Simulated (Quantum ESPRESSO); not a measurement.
# CaF2 (Fluorite): functionals and potentials for phonons, part 5 of 6

How much do the vibrations of CaF2 (Fluorite) move from one level of theory to another?

Quantum ESPRESSO 7.5; DFT LDA, scalar-relativistic, plane waves, PseudoDojo norm-conserving pseudopotentials.

So far, mean static dielectric tensor (ions relaxed, fixed cell): step 6 (zone-centre analysis) 7.25; step 11 (PBE PseudoDojo norm-conserving, cell volume +10.7 %) 8.69; step 17 (optB88-vdW GBRV ultrasoft, cell volume +8.1 %, cutoff 45 Ry) 7.57.

### 20. Relaxing the cell and atoms, PBE+D3(BJ), GBRV ultrasoft

The potential files stay those of the level before.

This step: DFT PBE+D3(BJ), scalar-relativistic, plane waves, GBRV ultrasoft pseudopotentials (Quantum ESPRESSO 7.5).

relax.in

```
&CONTROL
  calculation   = 'vc-relax'
  prefix        = 'x'
  outdir        = './tmp'
  pseudo_dir    = './pseudo'
  tprnfor       = .true.
  tstress       = .true.
  forc_conv_thr = 2.0d-05
  etot_conv_thr = 1.0d-07
  nstep         = 40
/
&SYSTEM
  ibrav           = 2
  celldm(1)       = 10.05414028
  nat             = 3
  ntyp            = 2
  ecutwfc         = 54
  ecutrho         = 324.0
  occupations     = 'fixed'
  nbnd            = 14
  vdw_corr        = 'grimme-d3'
  dftd3_version   = 4
  dftd3_threebody = .false.
/
&ELECTRONS
  conv_thr         = 1.0d-11
  mixing_beta      = 0.7
  electron_maxstep = 100
/
&IONS
/
&CELL
  press_conv_thr = 0.2
/
ATOMIC_SPECIES
 Ca     40.0780  Ca.upf
 F      18.9984  F.upf
ATOMIC_POSITIONS crystal
 Ca     0.000000000   0.000000000   0.000000000
 F      0.750000000   0.750000000   0.750000000
 F      0.250000000   0.250000000   0.250000000
K_POINTS automatic
 6 6 6 0 0 0
```

Started as:

```bash
> OMP_NUM_THREADS=1 mpirun -n 4 pw.x -nk 4 -in relax.in > relax.out
```

What it wrote:

```text
[banners, grids, parts of the stress and lines that vanish by symmetry left out]
[banner, memory and clock lines left out]
Program PWSCF v.7.5

[...]
kinetic-energy cutoff     =      54.0000  Ry
     charge density cutoff     =     324.0000  Ry
     scf convergence threshold =      1.0E-11
[...]
energy convergence thresh.=      1.0E-07
     force convergence thresh. =      2.0E-05
     press convergence thresh. =      2.0E-01
     Exchange-correlation=  SLA  PW   PBX  PBC
                           (   1   4   3   4   0   0   0)
[...]
48 Sym. Ops., with inversion, found
[...]
number of k points=    16
[...]
End of self-consistent calculation
[...]
highest occupied, lowest unoccupied level (ev):     4.1701   11.9440
!    total energy              =    -172.73838894 Ry
[...]
convergence has been achieved in  12 iterations
[...]
charge density cutoff     =     324.0000  Ry
     scf convergence threshold =      1.0E-13
[...]
press convergence thresh. =      2.0E-01
     Exchange-correlation=  SLA  PW   PBX  PBC
                           (   1   4   3   4   0   0   0)
[...]
48 Sym. Ops., with inversion, found
[...]
number of k points=    16
[...]
End of self-consistent calculation
[...]
highest occupied, lowest unoccupied level (ev):     3.3408   10.6131
!    total energy              =    -172.74394166 Ry
[...]
convergence has been achieved in  13 iterations
[...]
atom    1 type  1   force =     0.00000000   -0.00000000    0.00000000
     atom    2 type  2   force =    -0.00000000   -0.00000000   -0.00000000
     atom    3 type  2   force =     0.00000000    0.00000000    0.00000000
     Total force =     0.000000     Total SCF correction =     0.000000
[...]
total   stress  (Ry/bohr**3)                   (kbar)     P=        0.04
[...]
XML data file, charge density, pseudopotentials, collected wavefunctions
```

It took 12 s on 4 MPI ranks of Intel Xeon 6975P-C (Granite Rapids), shared host; 47 s of CPU time.

The steps of the relaxation:

| step | energy less that of the first step (eV) | largest force (eV/Å) | pressure (GPa) | volume (Å³) |
| --- | --- | --- | --- | --- |
| 1 | 0.0000 | 0.0000 | 8.07 | 37.65 |
| 2 | -0.0568 | 0.0000 | 3.69 | 39.22 |
| 3 | -0.0747 | 0.0000 | 0.44 | 40.65 |
| 4 | -0.0750 | 0.0000 | 0.03 | 40.85 |
| 5 | -0.0750 | 0.0000 | 0.00 | 40.86 |
| 6 | -0.0750 | 0.0000 | 0.00 | 40.86 |
| 7 | -0.0755 | 0.0000 | 0.00 | 40.86 |

| conventional cell, symmetrised | before | after | change |
| --- | --- | --- | --- |
| a (Å) | 5.320 | 5.468 | +2.8 % |
| b (Å) | 5.320 | 5.468 | +2.8 % |
| c (Å) | 5.320 | 5.468 | +2.8 % |
| volume (Å³/atom) | 12.55 | 13.62 | +8.5 % |

Final coordinates:

```
CELL_PARAMETERS angstrom
-2.73377 0.00000 2.73377
0.00000 2.73377 2.73377
-2.73377 2.73377 0.00000
ATOMIC_POSITIONS crystal
Ca 0.00000 0.00000 0.00000
F 0.75000 0.75000 0.75000
F 0.25000 0.25000 0.25000
```

Read from the output:

| Quantity | Value |
| --- | --- |
| volume per atom | 13.62 Å³ |
| pressure | 0.004 GPa |
| gap on the k-mesh | 7.272 eV |

The volume changes by +8.5 % from the cell with which this run began.

### 21. Self-consistent run for the response, PBE+D3(BJ), GBRV ultrasoft

scf.in

```
&CONTROL
  calculation = 'scf'
  prefix      = 'x'
  outdir      = './tmp'
  pseudo_dir  = './pseudo'
  tprnfor     = .true.
  tstress     = .true.
/
&SYSTEM
  ibrav           = 2
  celldm(1)       = 10.33217064
  nat             = 3
  ntyp            = 2
  ecutwfc         = 45.0
  ecutrho         = 270.0
  occupations     = 'fixed'
  nbnd            = 14
  vdw_corr        = 'grimme-d3'
  dftd3_version   = 4
  dftd3_threebody = .false.
/
&ELECTRONS
  conv_thr         = 1.0d-12
  mixing_beta      = 0.7
  electron_maxstep = 100
/
ATOMIC_SPECIES
 Ca     40.0780  Ca.upf
 F      18.9984  F.upf
ATOMIC_POSITIONS crystal
 Ca     0.000000000   0.000000000   0.000000000
 F      0.750000000   0.750000000   0.750000000
 F      0.250000000   0.250000000   0.250000000
K_POINTS automatic
 8 8 8 0 0 0
```

Started as:

```bash
> OMP_NUM_THREADS=1 mpirun -n 4 pw.x -nk 4 -in scf.in > scf.out
```

What it wrote:

```text
[banners, grids, parts of the stress and lines that vanish by symmetry left out]
[banner, memory and clock lines left out]
Program PWSCF v.7.5

[...]
kinetic-energy cutoff     =      45.0000  Ry
     charge density cutoff     =     270.0000  Ry
     scf convergence threshold =      1.0E-12
[...]
Exchange-correlation=  SLA  PW   PBX  PBC
                           (   1   4   3   4   0   0   0)
[...]
48 Sym. Ops., with inversion, found
[...]
number of k points=    29
[...]
End of self-consistent calculation
[...]
highest occupied, lowest unoccupied level (ev):     3.3408   10.6130
!    total energy              =    -172.74381361 Ry
[...]
convergence has been achieved in  12 iterations
[...]
atom    1 type  1   force =     0.00000000    0.00000000    0.00000000
     atom    2 type  2   force =     0.00000000   -0.00000000    0.00000000
     atom    3 type  2   force =    -0.00000000    0.00000000    0.00000000
     Total force =     0.000000     Total SCF correction =     0.000000
[...]
total   stress  (Ry/bohr**3)                   (kbar)     P=       -0.01
[...]
XML data file, charge density, pseudopotentials, collected wavefunctions
```

Elapsed: 4.2 s, on 4 MPI ranks; 16 s of CPU time.

Numbers from this step:

| Quantity | Value |
| --- | --- |
| pressure | -0.001 GPa |

### 22. Hessian of the dispersion term, PBE+D3(BJ), GBRV ultrasoft

The dispersion term is no part of the electronic response, so its second derivatives are made apart and read by ph.x.

d3hess.in

```
&INPUT
  prefix = 'x'
  outdir = './tmp'
  step   = 0.001
/
```

Started as:

```bash
> d3hess.x -in d3hess.in > d3hess.out
```

What it wrote:

```text
[banner, memory and clock lines left out]
Program d3hess v.7.5

     ./tmp/x.save/

     IMPORTANT: XC functional enforced from input :
     Exchange-correlation= PBE
                           (   1   4   3   4   0   0   0)
     Any further DFT definition will be discarded
     Please, verify this is what you really want

     G-vector sticks info

     Check: negative core charge=   -0.000001

     Differentiation step:           0.001000000000
     DFT-D3 version:    4
     DFT-D3 threebody: F
     Using a general (and memory consuming) algorithm for any q

 |G(force)| =   6.7875824166148731E-003  supercell gradient
 |G(force)| =   5.9958494287629463E-009  supercell gradient for atoms in the unit cell
 |G(force)| =   5.9958494287629463E-009  unit cell gradient

     Number of images for CN:    7   7   7

     Number of images for VdW:   16  16  16

     DFT-D3 dispersion forces in the unit cell:
     atom    1 type  1   force =     0.00000000   -0.00000000   -0.00000000
     atom    2 type  2   force =    -0.00000000    0.00000000    0.00000000
     atom    3 type  2   force =     0.00000000   -0.00000000   -0.00000000

     Number of cells replicated along each semiaxis:   16  16  16

     Number of cells used for Hessian allocations:   16  16  16
     Number of cells in the supercell (Hessian):     35937
     Number of atoms in the supercell (Hessian):    107811
     Hessian allocation dimensions:   2910897

     Three body terms in DFT-D3 disabled for Hessian calculation
     Displacement step:    1   1  -1

 |G(force)| =   1.0012076191070035E-002  supercell gradient
 |G(force)| =   1.2534712649463791E-007  supercell gradient for atoms in the unit cell
 |G(force)| =   1.2534712649463791E-007  unit cell gradient
     Displacement step:    1   1   1

 |G(force)| =   1.0012057417719045E-002  supercell gradient
 |G(force)| =   1.2534712649395380E-007  supercell gradient for atoms in the unit cell
 |G(force)| =   1.2534712649395380E-007  unit cell gradient
 |H(unit cell)| =   2.5069425298859168E-007
     Displacement step:    1   2  -1

 |G(force)| =   1.0012057417719097E-002  supercell gradient
 |G(force)| =   1.2534712649384617E-007  supercell gradient for atoms in the unit cell
 |G(force)| =   1.2534712649384617E-007  unit cell gradient
     Displacement step:    1   2   1

 |G(force)| =   1.0012076191070064E-002  supercell gradient
 |G(force)| =   1.2534712649466531E-007  supercell gradient for atoms in the unit cell
 |G(force)| =   1.2534712649466531E-007  unit cell gradient
 |H(unit cell)| =   2.5069425298851143E-007
     Displacement step:    1   3  -1

 |G(force)| =   1.0012057417719078E-002  supercell gradient
 |G(force)| =   1.2534712649389361E-007  supercell gradient for atoms in the unit cell
 |G(force)| =   1.2534712649389361E-007  unit cell gradient
     Displacement step:    1   3   1

 |G(force)| =   1.0012076191070012E-002  supercell gradient
 |G(force)| =   1.2534712649461017E-007  supercell gradient for atoms in the unit cell
 |G(force)| =   1.2534712649461017E-007  unit cell gradient
 |H(unit cell)| =   2.5069425298850380E-007
     Displacement step:    2   1  -1

 |G(force)| =   6.7877211440615761E-003  supercell gradient
 |G(force)| =   6.5733036713369357E-008  supercell gradient for atoms in the unit cell
 |G(force)| =   6.5733036713369357E-008  unit cell gradient
     Displacement step:    2   1   1

 |G(force)| =   6.7876242050151055E-003  supercell gradient
 |G(force)| =   5.7750008005309335E-008  supercell gradient for atoms in the unit cell
 |G(force)| =   5.7750008005309335E-008  unit cell gradient
 |H(unit cell)| =   1.1948587344141717E-007
     Displacement step:    2   2  -1

 |G(force)| =   6.7876242050150196E-003  supercell gradient
 |G(force)| =   5.7750008006075238E-008  supercell gradient for atoms in the unit cell
 |G(force)| =   5.7750008006075238E-008  unit cell gradient
     Displacement step:    2   2   1

 |G(force)| =   6.7877211440615657E-003  supercell gradient
 |G(force)| =   6.5733036713113447E-008  supercell gradient for atoms in the unit cell
 |G(force)| =   6.5733036713113447E-008  unit cell gradient
 |H(unit cell)| =   1.1948587344276506E-007
     Displacement step:    2   3  -1

 |G(force)| =   6.7876242050150422E-003  supercell gradient
 |G(force)| =   5.7750008006640712E-008  supercell gradient for atoms in the unit cell
 |G(force)| =   5.7750008006640712E-008  unit cell gradient
     Displacement step:    2   3   1

 |G(force)| =   6.7877211440615986E-003  supercell gradient
 |G(force)| =   6.5733036712799462E-008  supercell gradient for atoms in the unit cell
 |G(force)| =   6.5733036712799462E-008  unit cell gradient
 |H(unit cell)| =   1.1948587344374233E-007
     Displacement step:    3   1  -1

 |G(force)| =   6.7644012716960361E-003  supercell gradient
 |G(force)| =   5.7750008005776149E-008  supercell gradient for atoms in the unit cell
 |G(force)| =   5.7750008005776149E-008  unit cell gradient
     Displacement step:    3   1   1

 |G(force)| =   6.7643526398379131E-003  supercell gradient
 |G(force)| =   6.5733036712324330E-008  supercell gradient for atoms in the unit cell
 |G(force)| =   6.5733036712324330E-008  unit cell gradient
 |H(unit cell)| =   1.1948587344416854E-007
     Displacement step:    3   2  -1

 |G(force)| =   6.7643526398379677E-003  supercell gradient
 |G(force)| =   6.5733036713612905E-008  supercell gradient for atoms in the unit cell
 |G(force)| =   6.5733036713612905E-008  unit cell gradient
     Displacement step:    3   2   1

 |G(force)| =   6.7644012716960786E-003  supercell gradient
 |G(force)| =   5.7750008005555219E-008  supercell gradient for atoms in the unit cell
 |G(force)| =   5.7750008005555219E-008  unit cell gradient
 |H(unit cell)| =   1.1948587344472735E-007
     Displacement step:    3   3  -1

 |G(force)| =   6.7643526398380380E-003  supercell gradient
 |G(force)| =   6.5733036713198150E-008  supercell gradient for atoms in the unit cell
 |G(force)| =   6.5733036713198150E-008  unit cell gradient
     Displacement step:    3   3   1

 |G(force)| =   6.7644012716961714E-003  supercell gradient
 |G(force)| =   5.7750008007282326E-008  supercell gradient for atoms in the unit cell
 |G(force)| =   5.7750008007282326E-008  unit cell gradient
 |H(unit cell)| =   1.1948587344502995E-007

     Writing Hessian on file: ./tmp/x.hess

Note: The following floating-point exceptions are signalling: IEEE_UNDERFLOW_FLAG
```

It took 2.3 s on 1 thread.

### 23. Zone-centre response, PBE+D3(BJ), GBRV ultrasoft

It starts from a fresh copy of the ground state of step 21.

ph.in

```
phonons
&INPUTPH
  prefix = 'x'
  outdir = './tmp'
  fildyn = 'g.dyn'
  tr2_ph = 1.0d-18
  epsil  = .true.
/
0.000000000000 0.000000000000 0.000000000000
```

Started as:

```bash
> OMP_NUM_THREADS=1 mpirun -n 4 ph.x -nk 4 -in ph.in > ph.out
```

What it wrote:

```text
[banners, grids, parts of the stress and lines that vanish by symmetry left out]
[banner, memory and clock lines left out]
Program PHONON v.7.5

[...]
Exchange-correlation= PBE
                           (   1   4   3   4   0   0   0)
[...]
kinetic-energy cut-off    =      45.0000  Ry
     charge density cut-off    =     270.0000  Ry
     convergence threshold     =      1.0E-18
[...]
Exchange-correlation= PBE
                           (   1   4   3   4   0   0   0)
[...]
q = (   0.0000000   0.0000000   0.0000000 )
     49 Sym.Ops. (with q -> -q+G )
     G cutoff =  730.1081  (  20539 G-vectors)     FFT grid: ( 40, 40, 40)
     G cutoff =  486.7387  (  11191 G-vectors)  smooth grid: ( 32, 32, 32)
     number of k points=    29
[...]
Mode symmetry, O_h (m-3m)  point group:
[...]
Dielectric constant
[...]
End of electric fields calculation
          Dielectric constant in cartesian axis
[...]
Effective charges Sum: Mean:        0.00154
[...]
Effective charges (d Force / dE) in cartesian axis with asr applied:
           atom    1  Ca    Mean Z*:        2.36578
[...]
atom    2  F     Mean Z*:       -1.18289
[...]
atom    3  F     Mean Z*:       -1.18289
[...]
q = (    0.000000000   0.000000000   0.000000000 )
[...]
freq (    1) =       0.286455 [THz] =       9.555123 [cm-1]
     freq (    2) =       0.286455 [THz] =       9.555123 [cm-1]
     freq (    3) =       0.286455 [THz] =       9.555123 [cm-1]
     freq (    4) =       7.309799 [THz] =     243.828646 [cm-1]
     freq (    5) =       7.309799 [THz] =     243.828646 [cm-1]
     freq (    6) =       7.309799 [THz] =     243.828646 [cm-1]
     freq (    7) =       9.512177 [THz] =     317.292085 [cm-1]
     freq (    8) =       9.512177 [THz] =     317.292085 [cm-1]
     freq (    9) =       9.512177 [THz] =     317.292085 [cm-1]
[...]
Mode symmetry, O_h (m-3m)  point group:
     freq (   1-   3) =          9.6  [cm-1]   --> T_1u G_15  G_4- I
     freq (   4-   6) =        243.8  [cm-1]   --> T_1u G_15  G_4- I
     freq (   7-   9) =        317.3  [cm-1]   --> T_2g G_25' G_5+ R
```

Run time: 47 s. Hardware: 4 MPI ranks.

Numbers from this step:

- miss of the charge sum rule: 0.001540 e
- largest acoustic frequency at the zone centre before the sum rule: 9.56 cm⁻¹
- highest optical zone-centre mode (no LO-TO term): 317.3 cm⁻¹
- lowest optical zone-centre mode: 243.8 cm⁻¹
- mean high-frequency dielectric constant: 2.270
- largest Born charge in size (third of the trace): 2.366 e

Born charge (rows field, columns displacement), before the sum rule (e), principal values of the symmetric part by kind of site:

| atom | atoms with these values | low | middle | high | mean |
| --- | --- | --- | --- | --- | --- |
| Ca1 | 1 | 2.37 | 2.37 | 2.37 | 2.37 |
| F2 | 2 | -1.18 | -1.18 | -1.18 | -1.18 |

In full for F2:

```
-1.18  0.00  0.00
 0.00 -1.18  0.00
 0.00  0.00 -1.18
```

The acoustic modes at Γ come out as far as 9.6 cm⁻¹ from zero, where they should vanish, a small numerical error; the Born charges miss their sum rule by 0.0015 e, which is good.

### 24. Zone-centre analysis, PBE+D3(BJ), GBRV ultrasoft

dynmat.in

```
&INPUT
  fildyn = 'g.dyn'
  asr    = 'simple'
  fileig = 'dynmat.eig'
  lperm  = .true.
/
```

Started as:

```bash
> dynmat.x -in dynmat.in > dynmat.out
```

What it wrote:

```text
[banners, grids, parts of the stress and lines that vanish by symmetry left out]
[banner, memory and clock lines left out]
Program DYNMAT v.7.5

     Reading Dynamical Matrix from file g.dyn
     ...Force constants read
     ...epsilon and Z* read
     A direction for q was not specified:TO-LO splitting will be absent

     Polarizability (A^3 units)
     multiply by 0.702627 for Clausius-Mossotti correction
         4.128639   -0.000000   -0.000000
        -0.000000    4.128639    0.000000
[...]
IR activities are in (D/A)^2/amu units

# mode   [cm-1]    [THz]      IR
    1     -0.00   -0.0000    0.0000
    2      0.00    0.0000    0.0000
[...]
8    317.18    9.5087    0.0000
    9    317.18    9.5087    0.0000

Electronic dielectric permittivity tensor (relative, adimensional)
[...]
... with zone-center polar mode contributions
[...]
0.000000    8.090753   -0.000000
         0.000000   -0.000000    8.090753

[end of the log left out, with the tail of the file of modes that dynmat.x writes under the same name]
```

It took 0.67 s on 1 thread.

Read from the output:

```
highest optical zone-centre mode (no LO-TO term) : 317.2 cm⁻¹
lowest optical zone-centre mode                  : 243.6 cm⁻¹
mean static dielectric constant                  : 8.091
```

Unit eigenvectors of the mass-weighted matrix after the sum rule; no LO-TO term. The modes at Γ (shares of kinetic energy by element, %):

| mode | frequency (cm⁻¹) | symmetry | Ca % | F % |
| --- | --- | --- | --- | --- |
| 1 | 0.0 | acoustic | 51 | 49 |
| 2 | 0.0 | acoustic | 51 | 49 |
| 3 | 0.0 | acoustic | 51 | 49 |
| 4 | 243.6 | T1u | 49 | 51 |
| 5 | 243.6 | T1u | 49 | 51 |
| 6 | 243.6 | T1u | 49 | 51 |
| 7 | 317.2 | T2g | 0 | 100 |
| 8 | 317.2 | T2g | 0 | 100 |
| 9 | 317.2 | T2g | 0 | 100 |

With PBE+D3(BJ) and GBRV ultrasoft the highest optical mode lies at 317 cm⁻¹, -6.6 % from the first level, in a cell 8.5 % larger.

(Part 5 of 6 ends here.)

[Host names and launcher messages were left out of these logs when they were recorded.]

[Logs are printed without paths, hosts, clocks, repeated set-up lines and the standing remarks that a program may print on its own settings, such as how far it seeks lower states.]

[Hosts, paths, dates, database ids (printed as entryN), source tags and the programs' standing remarks are cut or masked in the printed files.]
